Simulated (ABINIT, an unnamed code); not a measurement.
# ZnS (F-43m): modes at Γ and the response to a field

Wanted: the vibrations of ZnS (F-43m) at Γ, by two programs.

Program: ABINIT 10.8.3. Level of theory: DFT LDA, scalar-relativistic, plane waves, PseudoDojo norm-conserving pseudopotentials. Results are calculated unless marked as measured.

This is a report of a sequence of runs, with most program output left out.

The database entry behind the starting cell differs from later determinations by our own check (about 0.1 % short), so it need not match the best structure at ambient conditions.

## 1. The structure

The structure is cubic, space group F-43m (No. 216). The conventional cell has a = 5.295 Å, b = 5.295 Å, c = 5.295 Å, α = 90.00°, β = 90.00°, γ = 90.00°. Nearest to Zn lie 4 S at 2.29 Å. Nearest to S lie 4 Zn at 2.29 Å. Farther neighbours and most contacts between anions are not listed.

## 2. Relaxing the cell and atoms

The harmonic expansion needs vanishing forces, and a free crystal bears no stress, so cell and atoms are brought to rest. Stress is more sensitive to the basis than forces are: the last 3 Ha under the cutoff are smoothed with ecutsm, and the cutoff is raised above that of the later runs.

The starting cell comes from a relaxation made beforehand in the unnamed code (LDA, PseudoDojo NC).

File relax.abi:

```
# relaxation
ionmov 2
optcell 2
dilatmx 1.08
ntime 40
tolmxf 1.0d-05
tolvrs 1.0d-14
prtwf 0
prtden 0
chksymtnons 0

# basis, mesh and filling
ecut 47.0
ecutsm 3.0
ngkpt 8 8 8
nshiftk 1
shiftk 0.0 0.0 0.0
istwfk *1
occopt 1
nband 13
nstep 100
diemac 9.0
prtebands 0
prtgsr 0
useylm 1

# cell and atoms
acell 7.075756814 7.075756814 7.075756814
rprim 
    0.0 0.7071067812 0.7071067812
    0.7071067812 0.0 0.7071067812
    0.7071067812 0.7071067812 0.0
ntypat 2
znucl 30 16
natom 2
typat 1 2
xred 
    0.25 0.25 0.25
    0.0 0.0 0.0
pp_dirpath "./pseudo"
pseudos "Zn.upf, S.upf"
```

The run is started by

```sh
$ OMP_NUM_THREADS=1 mpirun -n 4 abinit relax.abi > relax.log
```

Little changed from the start: no atom moved by 0.005 Å and no cell edge by 0.1 %.

Numbers from this step:

* volume per atom: 18.56 Å³
* pressure: -0.002650 GPa

## 3. Ground state

The response is built on these wavefunctions, so the potential is converged far more tightly than an energy would need. The mesh is shifted off Γ, since shifted meshes converge sums over the zone faster.

File gs.abi:

```
# ground state
tolvrs 1.0d-16
prtden 1
prtwf 1

# basis, mesh and filling
ecut 38.0
ngkpt 6 6 6
nshiftk 4
shiftk 
    0.5 0.5 0.5
    0.5 0.0 0.0
    0.0 0.5 0.0
    0.0 0.0 0.5
istwfk *1
occopt 1
nband 13
nstep 100
diemac 9.0
prtebands 0
prtgsr 0
useylm 1

# cell and atoms
acell 7.075730794 7.075730794 7.075730794
rprim 
    0.0 0.7071067812 0.7071067812
    0.7071067812 0.0 0.7071067812
    0.7071067812 0.7071067812 0.0
ntypat 2
znucl 30 16
natom 2
typat 1 2
xred 
    0.25 0.25 0.25
    0.0 0.0 0.0
pp_dirpath "./pseudo"
pseudos "Zn.upf, S.upf"
```

The run is started by

```sh
$ OMP_NUM_THREADS=1 mpirun -n 4 abinit gs.abi > gs.log
```

Read from the output:

```yaml
pressure: -0.4458 GPa
```

The cell stands at -0.45 GPa: the relaxation ran with a smoothed and higher cutoff and on another k mesh.

## 4. Empty bands

Empty bands on the ground state's density check that the gap assumed so far is there in this cell.

File gap.abi:

```
# empty bands on the ground state's density
iscf -2
getden_filepath "gso_DEN"
tolwfr 1.0d-12
nbdbuf 2
prtwf 0

# basis, mesh and filling
ecut 38.0
ngkpt 8 8 8
nshiftk 1
shiftk 0.0 0.0 0.0
istwfk *1
occopt 1
nband 17
nstep 100
diemac 9.0
prtebands 0
prtgsr 0
useylm 1

# cell and atoms
acell 7.075730794 7.075730794 7.075730794
rprim 
    0.0 0.7071067812 0.7071067812
    0.7071067812 0.0 0.7071067812
    0.7071067812 0.7071067812 0.0
ntypat 2
znucl 30 16
natom 2
typat 1 2
xred 
    0.25 0.25 0.25
    0.0 0.0 0.0
pp_dirpath "./pseudo"
pseudos "Zn.upf, S.upf"
```

The run is started by

```sh
$ OMP_NUM_THREADS=1 mpirun -n 4 abinit gap.abi > gap.log
```

This step gave:

- gap on the k-mesh: 2.129 eV

In this cell the gap on the mesh is 2.1 eV, direct, so fixed occupations hold.

## 5. Zone-centre response

The derivative of the wavefunctions by k comes first, since the response to a field is built on it; then the field and the displacements that symmetry doesn't supply are solved at q = 0.

It reads the wavefunctions written in step 3.

File dfpt_gamma.abi:

```
ndtset 2

# common to the responses
getwfk_filepath "gso_WFK"
kptopt 2
nqpt 1
qpt 0.0 0.0 0.0
asr 0
chneut 0

# d/dk
rfelfd1 2
rfdir1 1 1 1
iscf1 -3
tolwfr1 1.0d-20

# displacements, field
rfphon2 1
rfatpol2 1 2
rfdir2 1 1 1
rfelfd2 3
getddk2 1
tolvrs2 1.0d-10
prtwf2 0

# basis, mesh and filling
ecut 38.0
ngkpt 6 6 6
nshiftk 4
shiftk 
    0.5 0.5 0.5
    0.5 0.0 0.0
    0.0 0.5 0.0
    0.0 0.0 0.5
istwfk *1
occopt 1
nband 13
nstep 100
diemac 9.0
prtebands 0
prtgsr 0
useylm 1

# cell and atoms
acell 7.075730794 7.075730794 7.075730794
rprim 
    0.0 0.7071067812 0.7071067812
    0.7071067812 0.0 0.7071067812
    0.7071067812 0.7071067812 0.0
ntypat 2
znucl 30 16
natom 2
typat 1 2
xred 
    0.25 0.25 0.25
    0.0 0.0 0.0
pp_dirpath "./pseudo"
pseudos "Zn.upf, S.upf"
```

The run is started by

```sh
$ OMP_NUM_THREADS=1 mpirun -n 4 abinit dfpt_gamma.abi > dfpt_gamma.log
```

Numbers from this step:

```
miss of the charge sum rule                                       : 0.001268 e
largest acoustic frequency at the zone centre before the sum rule : 4.08 cm⁻¹
highest optical zone-centre mode (no LO-TO term)                  : 291.8 cm⁻¹
lowest optical zone-centre mode                                   : 291.8 cm⁻¹
mean high-frequency dielectric constant                           : 6.215
largest Born charge in size (third of the trace)                  : 1.907 e
```

Born charge (rows field, columns displacement), before the sum rule (e), principal values of the symmetric part by kind of site:

| atom | atoms with these values | low | middle | high | mean |
| --- | --- | --- | --- | --- | --- |
| Zn1 | 1 | 1.91 | 1.91 | 1.91 | 1.91 |
| S2 | 1 | -1.91 | -1.91 | -1.91 | -1.91 |

In full for S2:

```
-1.91  0.00  0.00
 0.00 -1.91  0.00
 0.00  0.00 -1.91
```

High-frequency dielectric tensor:

```
6.21 0.00 0.00
0.00 6.21 0.00
0.00 0.00 6.21
```

The acoustic modes at Γ come out as far as 4.1 cm⁻¹ from zero, where they should vanish, a small numerical error; the Born charges miss their sum rule by 0.0013 e, which is good.

## 6. Modes with the sum rule

anaddb reads the merged derivatives, imposes the acoustic sum rule and charge neutrality, and adds the LO-TO term along chosen directions.

File anaddb.abi:

```
ddb_filepath "gamma_DDB"
output_file "anaddb.abo"
outdata_prefix "anaddb"
asr 1
chneut 1
enunit 2
eivec 1
nph1l 1
qph1l 0.0 0.0 0.0 1.0
dieflag 1
nph2l 3
qph2l 
    1.0 0.0 0.0 0.0
    0.0 0.0 1.0 0.0
    1.0 1.0 1.0 0.0
```

File mrgddb.in:

```
gamma_DDB
merged
2
dfpt_gammao_DS2_DDB
gso_DDB
```

The run is started by

```sh
$ mrgddb < mrgddb.in > mrgddb.log
$ OMP_NUM_THREADS=1 anaddb anaddb.abi > anaddb.log
```

This step gave:

```
mean static dielectric constant      : 8.845
highest mode moved by the LO-TO term : 348.1 cm⁻¹
```

No LO-TO term; unit eigenvectors of the mass-weighted matrix, from anaddb's displacements. The modes at Γ (shares of kinetic energy by element, %):

| mode | frequency (cm⁻¹) | symmetry | Zn % | S % |
| --- | --- | --- | --- | --- |
| 1 | 0.0 | acoustic | 67 | 33 |
| 2 | 0.0 | acoustic | 67 | 33 |
| 3 | 0.0 | acoustic | 67 | 33 |
| 4 | 291.8 | T2 | 33 | 67 |
| 5 | 291.8 | T2 | 33 | 67 |
| 6 | 291.8 | T2 | 33 | 67 |

Displacements in mode 6 (291.8 cm⁻¹), the largest set to 1:
```
Zn1  0.49  0.00  0.00
S2  -1.00  0.00  0.00
```

Trace of the oscillator strength, degenerate modes summed. Lines of the infrared spectrum (strongest = 100):

| position (cm⁻¹) | lines merged | IR intensity, relative |
| --- | --- | --- |
| 292 | 3 | 100 |

Static dielectric tensor (ions relaxed, fixed cell):

```
8.84 0.00 0.00
0.00 8.84 0.00
0.00 0.00 8.84
```

The rule moves no optical mode by more than 0.1 cm⁻¹.

## 7. Sum rules set otherwise (asr 0)

Without the rule the raw error of the acoustic modes shows.

Changes to anaddb.abi since step 6:

```diff
@@ -3,4 +3,4 @@
 outdata_prefix "anaddb"
-asr 1
-chneut 1
+asr 0
+chneut 0
 enunit 2
```

mrgddb.in is that of step 6.

This step gave:

```
mean static dielectric constant : 8.844
```

Zone-centre frequencies as printed; negative means imaginary. Modes:

| mode | frequency (cm⁻¹) |
| --- | --- |
| 1 | 4.08 |
| 2 | 4.08 |
| 3 | 4.08 |
| 4 | 291.8 |
| 5 | 291.8 |
| 6 | 291.8 |

## 8. Cross-check with the unnamed code

The same cell, potentials and cutoff go through another code, on another k mesh. Its k mesh is centred on Γ.

This step: DFT LDA, scalar-relativistic, plane waves, PseudoDojo norm-conserving pseudopotentials (unnamed code).

File input.yaml:

```yaml
crystal:
  lattice:
    - [0.0, 2.6476308715, 2.6476308715]
    - [2.6476308715, 0.0, 2.6476308715]
    - [2.6476308715, 2.6476308715, 0.0]
  atoms:
    - { symbol: Zn, position: [0.25, 0.25, 0.25] }
    - { symbol: S, position: [0.0, 0.0, 0.0] }
kpoints:
  mp_grid: { grid: [8, 8, 8] }
hamiltonian:
  xc: lda
  pseudopotentials: { kind: nc, accuracy: standard }
scf:
  occupations: { method: fixed }
output:
  eigenvalues: true
basis:
  ecutwfc: 1034.033
phonons:
  method: dfpt
  dielectric: true
  rigid_motions: translations
```

The run is started by

```sh
$ dft run input.yaml --threads 4 --pin off --max-ram 8192MiB --backend cpu --events-out ev --progress --plain --runs-dir out
```

Elapsed: 34 s, on 4 threads; peak memory 0.97 GiB.

Numbers from this step:

```
sum-rule residual before enforcement             : 2.90e-4 eV/Å²
miss of the charge sum rule                      : 0.001932 e
estimated error of the dielectric tensor         : 0.01658
estimated error of the Born charges              : 0.02207 e
highest optical zone-centre mode (no LO-TO term) : 291.9 cm⁻¹
lowest optical zone-centre mode                  : 291.9 cm⁻¹
mean high-frequency dielectric constant          : 6.213
mean static dielectric constant                  : 8.843
highest mode moved by the LO-TO term             : 348.2 cm⁻¹
```

Transverse modes. Infrared lines, with heights relative to the strongest:

| position (cm⁻¹) | label | IR intensity ((D/Å)²/amu), degenerate modes summed, relative |
| --- | --- | --- |
| 292 | T2 | 100 |

The log warns that the force constants on this k mesh are to be taken as unconverged.

## 9. Side by side: ABINIT PseudoDojo and the unnamed code, PseudoDojo

Worked out from the results:

```yaml
root_mean_square_difference: 0.02 cm⁻¹
largest_difference: 0.02 cm⁻¹
```

Frequencies side by side, by row:

| q (reciprocal lattice) | mode | ABINIT PseudoDojo (cm⁻¹) | unnamed code, PseudoDojo (cm⁻¹) |
| --- | --- | --- | --- |
| 0 0 0 | 1 | 0 | 0 |
| 0 0 0 | 2 | 0 | 0 |
| 0 0 0 | 3 | 0 | 0 |
| 0 0 0 | 4 | 291.8 | 291.9 |
| 0 0 0 | 5 | 291.8 | 291.9 |
| 0 0 0 | 6 | 291.8 | 291.9 |

The two runs side by side. Further quantities:

| quantity | ABINIT PseudoDojo | unnamed code, PseudoDojo |
| --- | --- | --- |
| mean ε∞ | 6.215 | 6.213 |
| largest Born charge in size (e; the first before, the second after the charge sum rule) | 1.907 | 1.907 |
| summed IR intensity ((D/Å)²/amu) | 11.7 | 11.7 |

At the zone centre the largest difference (acoustic modes at Γ apart) is 0.007 % of the highest mode.

## 10. Summary of results

```yaml
space_group_after_relaxation: F-43m
volume_per_atom: 18.6 Å³
highest_optical_zone_centre_mode_no_lo_to_term: 291.8 cm⁻¹
highest_mode_moved_by_the_lo_to_term: 348.1 cm⁻¹
mean_high_frequency_dielectric_constant: 6.21
largest_born_charge_in_size_third_of_the_trace: 1.91 e
mean_static_dielectric_constant: 8.84
imaginary_optical_modes_at_the_zone_centre_no_q_mesh_in_this_session: none
largest_difference_from_dft_pseudodojo: 0.02 cm⁻¹
```

What this shows: At the LDA level the optical modes of ZnS (F-43m) at the zone centre (no LO-TO term) lie at 292 cm⁻¹. The base run prints -0.45 GPa, mostly the error of a finite basis; the relaxation, with a smoothed and higher cutoff, had brought the cell to rest. Along the directions run, the highest mode that the macroscopic field moves lies at 348 cm⁻¹. Lattice motion raises the mean dielectric constant from 6.215 to 8.845. The Born charge of S is -1.906 e against a formal charge of -2, close to the ionic value. The Lyddane-Sachs-Teller relation holds: (ωLO/ωTO)² is 1.42 and ε₀/ε∞ is 1.42. ABINIT PseudoDojo and the unnamed code, PseudoDojo agree to 0.02 cm⁻¹ (0.007 % of the highest mode compared) on all solved modes but the acoustic ones at Γ, without the LO-TO term. These are harmonic frequencies at zero temperature: anharmonic shifts and linewidths and thermal expansion are left out. The unnamed code warns that the cutoff lies 10 % under the one recommended for these files; agreement at one cutoff is not convergence. The unnamed code's log warns that force constants on this k mesh are to be taken as unconverged.

[Host names and launcher messages were left out of these logs when they were recorded.]

[Logs are printed without paths, hosts, clocks, repeated set-up lines and the standing remarks that a program may print on its own settings, such as how far it seeks lower states.]

[Hosts, paths, dates, database ids (printed as entryN), source tags and the programs' standing remarks are cut or masked in the printed files.]
